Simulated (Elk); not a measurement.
Planning a run of Elk 11.2.3 (patched build) on K2S (Fm-3m). The input:

```
tasks
  180

xctype
  20

rgkmax
  8.5

gmaxvr
  18.0

lmaxapw
  10

lmaxo
  8

nxlo
  2

lorbcnd
  .true.

autolinengy
  .true.

tshift
  .false.

ngridk
  4 4 4

vkloff
  0.05 0.15 0.25

nempty
  10

swidth
  0.00551

scissor
  0.09286

gmaxrf
  2.5

wplot
  282 100 0
  0.0 0.5192

optcomp
  1 1
  2 2
  3 3

sppath
  './'

avec
  -0.0000000000 6.9834828936 6.9834828936
  6.9834828936 -0.0000000000 6.9834828936
  6.9834828936 6.9834828936 -0.0000000000

atoms
  2
  'K.in'
  2
  0.2500000000 0.2500000000 0.2500000000
  0.7500000000 0.7500000000 0.7500000000
  'S.in'
  1
  0.0000000000 0.0000000000 0.0000000000
```

```sh
OMP_NUM_THREADS=4 elk > log
```

**Question.** Estimate wall time and host memory on 4 threads of Arm Neoverse V1, shared host.

It took 4.6 min; on shared hardware allow 2.3 min to 9.2 min. Peak host memory was 0.27 GiB.

[Paths, hosts, dates, memory and timing lines, banners, echoed tables and standing remarks are left out of the program output.]

[Logs are printed without paths, hosts, clocks, repeated set-up lines and the standing remarks that a program may print on its own settings, such as how far it seeks lower states.]

[Runs of the session that timed out or met a known fault of the program may be left out.]

[Hosts, paths, dates, database ids (printed as entryN), source tags and the programs' standing remarks are cut or masked in the printed files.]
